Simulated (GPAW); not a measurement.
# Al (Aluminum, Fm-3m): the Al K absorption edge

Aim: the near-edge shape at the Al K edge of Al (Aluminum, Fm-3m), and what the core hole does to it.

Program: GPAW 26.7.0. Level of theory: X-ray absorption from dipole matrix elements to empty bands, plane-wave PAW PBE. Results are calculated unless marked as measured.

## (1) The starting structure

Symmetry: Fm-3m, No. 225, cubic system. The conventional cell has a = 4.050 Å, b = 4.050 Å, c = 4.050 Å, α = 90.00°, β = 90.00°, γ = 90.00°. Al has 12 Al at 2.86 Å nearest.

## (2) Ground state of the crystal

The ground state comes first: it tells whether the system has a gap, which decides how the excited electron is treated.

File scf.py:

```python
import numpy as np
from ase import Atoms
from ase.parallel import parprint, paropen
from gpaw import GPAW, PW, FermiDirac, Mixer, MixerDif, setup_paths
from gpaw.test import gen
setup_paths.insert(0, '.')
gen('Al', name='nch1s', xcname='PBE', corehole=(1, 0, 0), write_xml=True)

atoms = Atoms('Al',
    cell=[[0, 2.024805, 2.024805],
     [2.024805, 0, 2.024805],
     [2.024805, 2.024805, 0]],
    scaled_positions=[[0, 0, 0]],
    pbc=True)
atoms.calc = calc = GPAW(legacy_gpaw=True, mode=PW(430), xc='PBE', setups={0: 'nch1s'},
    kpts={'size': (10, 10, 10), 'gamma': True}, occupations=FermiDirac(0.05),
    charge=0, mixer=Mixer(0.1, 5, 50), maxiter=150,
    convergence={'density': 0.0001}, txt='scf.txt')
energy = atoms.get_potential_energy() + calc.get_reference_energy()
ef = calc.get_fermi_level()
out = dict(energy=energy, fermi=ef, forces=atoms.get_forces().tolist())
parprint(f'all-electron energy {energy:.4f} eV, Fermi level {ef:.4f} eV')
ev = np.array([[calc.get_eigenvalues(k, s) for k in range(len(calc.get_ibz_k_points()))] for s in range(calc.get_number_of_spins())])
out['homo'], out['lumo'], out['counts'] = ev[ev < ef].max(), ev[ev > ef].min(), sorted(set((ev < ef).sum((0, 2)).tolist()))
import json
with paropen('out.json', 'w') as f:
    json.dump(out, f)
```

The run is started by

```
$ OMP_NUM_THREADS=1 python scf.py
```

Numbers of over 12 decimals in the logs are rounded to 6 here.

The program printed:

```text
Input parameters:
  convergence: {density: 0.0001}
  kpts: {gamma: True,
         size: (10, 10, 10)}
  maxiter: 150
  mixer: {backend: pulay,
          beta: 0.1,
          method: separate,
          nmaxold: 5,
          weight: 50}
  mode: {ecut: 430.0,
         name: pw}
  occupations: {fixmagmom: False,
                name: fermi-dirac,
                width: 0.05}
  setups: {0: nch1s}
  xc: PBE

Initialize ...

[... PAW data sets ...]

Reference energy: -6603.423480  # eV

Spin-paired calculation

[... convergence settings ...]
Symmetries present (total): 48
  [... symmetry matrices ...]

1000 k-points: 10 x 10 x 10 Monkhorst-Pack grid + [1/20,1/20,1/20]
47 k-points in the irreducible part of the Brillouin zone
       k-points in crystal coordinates                weights
   0:     0.00000000    0.00000000    0.00000000          1/1000
   1:     0.10000000    0.10000000    0.00000000          6/1000
   2:     0.10000000    0.10000000    0.10000000          8/1000
   3:     0.20000000    0.10000000    0.10000000         12/1000
   4:     0.20000000    0.20000000    0.00000000          6/1000
   5:     0.20000000    0.20000000    0.10000000         24/1000
   6:     0.20000000    0.20000000    0.20000000          8/1000
   7:     0.30000000    0.20000000    0.10000000         24/1000
   8:     0.30000000    0.20000000    0.20000000         24/1000
   9:     0.30000000    0.30000000    0.00000000          6/1000
          ...
  46:     0.50000000    0.50000000    0.50000000          4/1000

Wave functions: Plane wave expansion
  Cutoff energy: 430.000 eV
  Number of coefficients (min, max): 327, 344
  Pulay-stress correction: 0.000000 eV/Ang^3 (de/decut=0.000000)
  Using FFTW library
  Wavefunction extrapolation:
    Improved wavefunction reuse through dual PAW basis

Occupation numbers: Fermi-Dirac:
  width: 0.0500  # eV

Eigensolver
   Davidson(niter=2)

Densities:
  Coarse grid: 14*14*14 grid
  Fine grid: 28*28*28 grid
  Total Charge: 0.000000

Density mixing:
  Method: separate
  Backend: pulay
  Linear mixing parameter: 0.1
  old densities: 5
  Width of damping distribution: 1.1
  Damping of long wavelength oscillations: 50

[... Hamiltonian set-up ...]
Number of atoms: 1
Number of atomic orbitals: 4
Number of bands in calculation: 4
Number of valence electrons: 3
Bands to converge: occupied

... initialized

Initializing position-dependent things.

Density initialized from atomic densities
Creating initial wave functions:
  4 bands from LCAO basis set

       Al

Atomic positions and initial magnetic moments

Positions:
   0 Al     0.000000    0.000000    0.000000    ( 0.0000,  0.0000,  0.0000)

Unit cell:
           periodic     x           y           z      points  spacing
  1. axis:    yes    0.000000    2.024805    2.024805    14     0.1670
  2. axis:    yes    2.024805    0.000000    2.024805    14     0.1670
  3. axis:    yes    2.024805    2.024805    0.000000    14     0.1670

  Lengths:   2.863507   2.863507   2.863507
  Angles:   60.000000  60.000000  60.000000

Effective grid spacing dv^(1/3) = 0.1822

iter:   1    -3.715772
iter:   2    -3.716892   -2.63  -0.93
iter:   3    -3.717417   -2.80  -0.97
iter:   4    -3.716613c  -4.59  -1.51
iter:   5    -3.716783c  -4.76  -2.16
iter:   6    -3.716750c  -5.92  -2.27
iter:   7    -3.716751c  -6.47  -3.08
iter:   8    -3.716750c  -7.55c -3.31
iter:   9    -3.716750c  -9.41c -4.88c

Converged after 9 iterations.

Dipole moment: (-0.000000, -0.000000, -0.000000) |e|*Ang

Energy contributions relative to reference atoms: (reference = -6603.423480)

Kinetic:         +3.424825
Potential:       -1.551792
External:        +0.000000
XC:              -5.580059
Entropy (-ST):   -0.007304
Local:           -0.006073
SIC:             +0.000000
--------------------------
Free energy:     -3.720402
Extrapolated:    -3.716750

Showing only first 2 kpts
 Kpt  Band  Eigenvalues  Occupancy
  0     0     -3.99557    2.00000
  0     1     21.13897    0.00000
  0     2     21.13897    0.00000

  1     0     -3.63479    2.00000
  1     1     17.55870    0.00000
  1     2     17.55870    0.00000

Fermi level: 7.23208

No gap
No difference between direct/indirect transitions

Forces in eV/Ang:
  0 Al   -0.00000    0.00000    0.00000
Scalar-relativistic atomic PBE calculation for Al (Aluminium, Z=13)
Core hole in 1s state (1s occupation: 2.0)
450 radial gridpoints.
|------------------------------------------------|
|------------------------------------------------|
[... the atom generator's iteration count ...]

Energy contributions:
-------------------------
Kinetic:     +243.092050
XC:           -18.430760
Potential:   -467.332630
-------------------------
Total:       -242.671339

state      eigenvalue         ekin         rmax
-----------------------------------------------
1s^2.0 :   -55.527259    79.629143        0.078
2s^2.0 :    -3.974690    10.786763        0.497
2p^6.0 :    -2.559317     9.907530        0.429
3s^2.0 :    -0.284901     1.088737        2.087
3p^1.0 :    -0.099662     0.637585        2.639
-----------------------------------------------
(units: Bohr and Hartree)

Generating PAW setup
Kinetic energy of the core from tauc = 240.725374
Cutoffs:
rc(s)=2.050
rc(p)=2.050
rc(d)=2.050
rc(vbar)=1.845
rc(comp)=2.050
rc(nct)=2.050

Kinetic energy of the core states: 240.276991
Charge: 0.0
Core electrons: 10.0
Valence electrons: 3.0
Pseudo-core charge: 0.382292
Shape function alpha=2.380
Pseudo-electron charge 3.476789
state    eigenvalue         norm
--------------------------------
3s(2) :    -0.284901     1.047805
*s    :     0.715099
3p(1) :    -0.099662     0.998886
*p    :     0.900338
*d    :     0.000000
--------------------------------

Diagonalizing with gridspacing h=0.050

state   all-electron     PAW
-------------------------------
3s:      -0.284901    -0.284982
3p:      -0.099662    -0.099717
*d:                    0.026616
*f:                    0.063447
-------------------------------
all-electron energy -6607.1402 eV, Fermi level 7.2321 eV
```

It took 2.9 s on 1 thread of Arm Neoverse V2, shared host; peak memory 0.12 GiB.

The mesh shows no gap, so the system is treated as a metal and the core electron is put at the Fermi level (neutral cell).

## (3) Spectrum without a core hole, Al atom 1

Without a hole the spectrum is the empty density of states of the right symmetry on the absorber, weighted by matrix elements. It needs only the small cell and serves as the baseline. The data set with a hole of occupation 0 only carries the core orbital.

The absorber has 12 Al at 2.86 Å (cuboctahedral, site symmetry m-3m).

File xas.py:

```python
import numpy as np
from ase import Atoms
from ase.parallel import parprint, paropen
from gpaw import GPAW, PW, FermiDirac, Mixer, MixerDif, setup_paths
from gpaw.test import gen
setup_paths.insert(0, '.')
gen('Al', name='nch1s', xcname='PBE', corehole=(1, 0, 0), write_xml=True)

atoms = Atoms('Al',
    cell=[[0, 2.024805, 2.024805],
     [2.024805, 0, 2.024805],
     [2.024805, 2.024805, 0]],
    scaled_positions=[[0, 0, 0]],
    pbc=True)
atoms.calc = calc = GPAW(legacy_gpaw=True, mode=PW(430), xc='PBE', setups={0: 'nch1s'},
    kpts={'size': (14, 14, 14), 'gamma': True}, occupations=FermiDirac(0.1),
    charge=0, mixer=Mixer(0.1, 5, 50), maxiter=150,
    convergence={'density': 0.0001}, txt='scf.txt')
energy = atoms.get_potential_energy() + calc.get_reference_energy()
ef = calc.get_fermi_level()
out = dict(energy=energy, fermi=ef, forces=atoms.get_forces().tolist())
parprint(f'all-electron energy {energy:.4f} eV, Fermi level {ef:.4f} eV')
ev = np.array([[calc.get_eigenvalues(k, s) for k in range(len(calc.get_ibz_k_points()))] for s in range(calc.get_number_of_spins())])
out['homo'], out['lumo'], out['counts'] = ev[ev < ef].max(), ev[ev > ef].min(), sorted(set((ev < ef).sum((0, 2)).tolist()))

from gpaw.xas import XAS
nb = int(calc.get_number_of_electrons() / 2) + 13
nscf = calc.fixed_density(kpts={'size': (13, 13, 13), 'gamma': True},
    convergence={'eigenstates': 1.0}, txt='nscf.txt')
nscf.diagonalize_full_hamiltonian(nbands=nb)
cell = atoms.cell.array
ops = [cell.T @ U.T @ np.linalg.inv(cell.T) for U in nscf.wfs.kd.symmetry.op_scc]
cut = ef  # filled below, empty above
E = np.arange(-25, 34, 0.1)
fwhm = np.interp(E, [4, 25], [0.9, 3.5])
Y, X, zero, highest = 0, 0, 1e9, 1e9
for spin in range(nscf.get_number_of_spins()):
    xas = XAS(nscf, mode='all', center=0, spin=spin)
    eps = xas.eps_kn
    d = xas.sigma_cmkn  # core-to-band dipole matrix elements, k weights included
    T = np.einsum('amkn,bmkn->abkn', d, d.conj()).real
    T = sum(np.einsum('ai,ijkn,bj->abkn', R, T, R) for R in ops) / len(ops)
    zero, highest = min(zero, eps[eps > cut].min()), min(highest, eps[:, -1].min())
    lines = [(eps, T)] if spin == 0 else lines + [(eps, T)]
for eps, T in lines:
    f = np.einsum('aakn->akn', T).reshape(3, -1)
    x = eps.ravel() - zero
    w = np.interp(x, E, fwhm) / 2.35482
    g = np.exp(-0.5 * ((E[:, None] - x) / w) ** 2) / (w * (2 * np.pi) ** 0.5)
    Y = Y + (f * (x >= 0)) @ g.T
    X = X + (f * (x < 0)) @ g.T
out.update(E=E.round(2).tolist(), xas=Y.tolist(), xes=X.tolist(), zero=zero, valid=highest - zero, nk=len(eps), nb=nb)
for i in range(0, len(E), 10):
    parprint(f'{E[i]:7.2f}', *(f'{v:10.3e}' for v in Y[:, i]))
import json
with paropen('out.json', 'w') as f:
    json.dump(out, f)
```

The run is started by

```
$ OMP_NUM_THREADS=1 python xas.py
```

The program printed:

```text
Input parameters:
  convergence: {density: 0.0001}
  kpts: {gamma: True,
         size: (14, 14, 14)}
  maxiter: 150
  mixer: {backend: pulay,
          beta: 0.1,
          method: separate,
          nmaxold: 5,
          weight: 50}
  mode: {ecut: 430.0,
         name: pw}
  occupations: {fixmagmom: False,
                name: fermi-dirac,
                width: 0.1}
  setups: {0: nch1s}
  xc: PBE

Initialize ...

[...]
*p    :     0.900338
*d    :     0.000000
--------------------------------

Diagonalizing with gridspacing h=0.050

state   all-electron     PAW
-------------------------------
3s:      -0.284901    -0.284982
3p:      -0.099662    -0.099717
*d:                    0.026616
*f:                    0.063447
-------------------------------
all-electron energy -6607.1529 eV, Fermi level 7.0851 eV
[...]
32.00  6.759e-06  6.759e-06  6.759e-06
  33.00  8.329e-06  8.329e-06  8.329e-06
[key lines of the parts left out:]
Converged after 9 iterations.
Dipole moment: (0.000000, 0.000000, 0.000000) |e|*Ang
Free energy:     -3.737353
Fermi level: 7.08508
```

It took 14 s on 1 thread; peak memory 0.15 GiB.

The Al K spectrum, Al atom 1, no core hole (energy from the lowest empty level; intensity scaled to a mean of 1 over the first 20 eV):

```tsv
E (eV)	intensity
-2.00	0.00
-1.25	0.00
-0.50	0.05
0.25	0.34
1.00	0.56
1.75	0.64
2.50	0.60
3.25	0.76
4.00	0.77
4.75	0.95
5.50	1.07
6.25	1.17
7.00	1.13
7.75	1.02
8.50	0.97
9.25	0.93
10.00	0.94
10.75	1.00
11.50	1.09
12.25	1.17
13.00	1.22
13.75	1.22
14.50	1.26
15.25	1.29
16.00	1.25
16.75	1.20
17.50	1.16
18.25	1.11
19.00	1.04
19.75	0.97
20.50	0.93
21.25	0.88
22.00	0.82
```

Main maxima below 22 eV (height): 1.5 eV (0.66), 3.3 eV (0.76), 6.3 eV (1.18) and 15.2 eV (1.29). A K edge sees empty p states on the absorber.

The same matrix elements for filled bands give the Al K emission of Al atom 1 (ground-state approximation; energy from the lowest empty level, largest value 1):

```tsv
E (eV)	emission
-24.00	0.00
-23.25	0.00
-22.50	0.00
-21.75	0.00
-21.00	0.00
-20.25	0.00
-19.50	0.00
-18.75	0.00
-18.00	0.00
-17.25	0.00
-16.50	0.00
-15.75	0.00
-15.00	0.00
-14.25	0.00
-13.50	0.00
-12.75	0.00
-12.00	0.00
-11.25	0.00
-10.50	0.02
-9.75	0.06
-9.00	0.11
-8.25	0.18
-7.50	0.24
-6.75	0.34
-6.00	0.42
-5.25	0.52
-4.50	0.63
-3.75	0.76
-3.00	0.83
-2.25	1.00
-1.50	0.83
-0.75	0.96
0.00	0.58
0.75	0.03
1.50	0.00
2.25	0.00
3.00	0.00
```

Emission maxima: -2.2 eV (1.00) and -0.6 eV (0.99).

## (4) Supercell without a hole, the energy reference

The photon energy needs a difference of total energies, so the cell and mesh of the coming hole run are first run without a hole.

scf.py, as its differences from that of step 2:

```diff
@@ -8,10 +8,17 @@
 
-atoms = Atoms('Al',
-    cell=[[0, 2.024805, 2.024805],
-     [2.024805, 0, 2.024805],
-     [2.024805, 2.024805, 0]],
-    scaled_positions=[[0, 0, 0]],
+atoms = Atoms('Al8',
+    cell=[[0, 4.04961, 4.04961],
+     [4.04961, 0, 4.04961],
+     [4.04961, 4.04961, 0]],
+    scaled_positions=[[0, 0, 0],
+     [0, 0, 0.5],
+     [0, 0.5, 0],
+     [0.5, 0, 0],
+     [0, 0.5, 0.5],
+     [0.5, 0, 0.5],
+     [0.5, 0.5, 0],
+     [0.5, 0.5, 0.5]],
     pbc=True)
 atoms.calc = calc = GPAW(legacy_gpaw=True, mode=PW(430), xc='PBE', setups={0: 'nch1s'},
-    kpts={'size': (10, 10, 10), 'gamma': True}, occupations=FermiDirac(0.05),
+    kpts={'size': (5, 5, 5), 'gamma': True}, occupations=FermiDirac(0.1),
     charge=0, mixer=Mixer(0.1, 5, 50), maxiter=150,
```

The run is started by

```
$ OMP_NUM_THREADS=1 python scf.py
```

The program printed:

```text
Input parameters:
  convergence: {density: 0.0001}
  kpts: {gamma: True,
         size: (5, 5, 5)}
  maxiter: 150
  mixer: {backend: pulay,
          beta: 0.1,
          method: separate,
          nmaxold: 5,
          weight: 50}
  mode: {ecut: 430.0,
         name: pw}
  occupations: {fixmagmom: False,
                name: fermi-dirac,
                width: 0.1}
  setups: {0: nch1s}
  xc: PBE

Initialize ...

[...]
--------------------------------
3s(2) :    -0.284901     1.047805
*s    :     0.715099
3p(1) :    -0.099662     0.998886
*p    :     0.900338
*d    :     0.000000
--------------------------------

Diagonalizing with gridspacing h=0.050

state   all-electron     PAW
-------------------------------
3s:      -0.284901    -0.284982
3p:      -0.099662    -0.099717
*d:                    0.026616
*f:                    0.063447
-------------------------------
all-electron energy -52857.1394 eV, Fermi level 7.2157 eV
[key lines of the parts left out:]
Converged after 9 iterations.
Dipole moment: (-0.000000, -0.000000, -0.000000) |e|*Ang
Free energy:    -29.834930
Fermi level: 7.21567
```

Run time: 11 s. Hardware: 1 thread; peak memory 0.18 GiB.

Reference energy: -52857.139 eV with the cores included.

(Continued in part 2 of 2.)

[Banner, clock and machine lines of the logs are left out without a mark of their own.]

[Logs are printed without paths, hosts, clocks, repeated set-up lines and the standing remarks that a program may print on its own settings, such as how far it seeks lower states.]

[Hosts, paths, dates, database ids (printed as entryN), source tags and the programs' standing remarks are cut or masked in the printed files.]

[Lists of maxima count a maximum above −3 eV only where it reaches 4 % of the highest in the window and stands out from its surroundings by 2 % of it (1.5 % where it reaches 55 %); shoulders and weaker maxima are passed over, and of the rest the first, up to two pre-edge ones and the few strongest are named.]
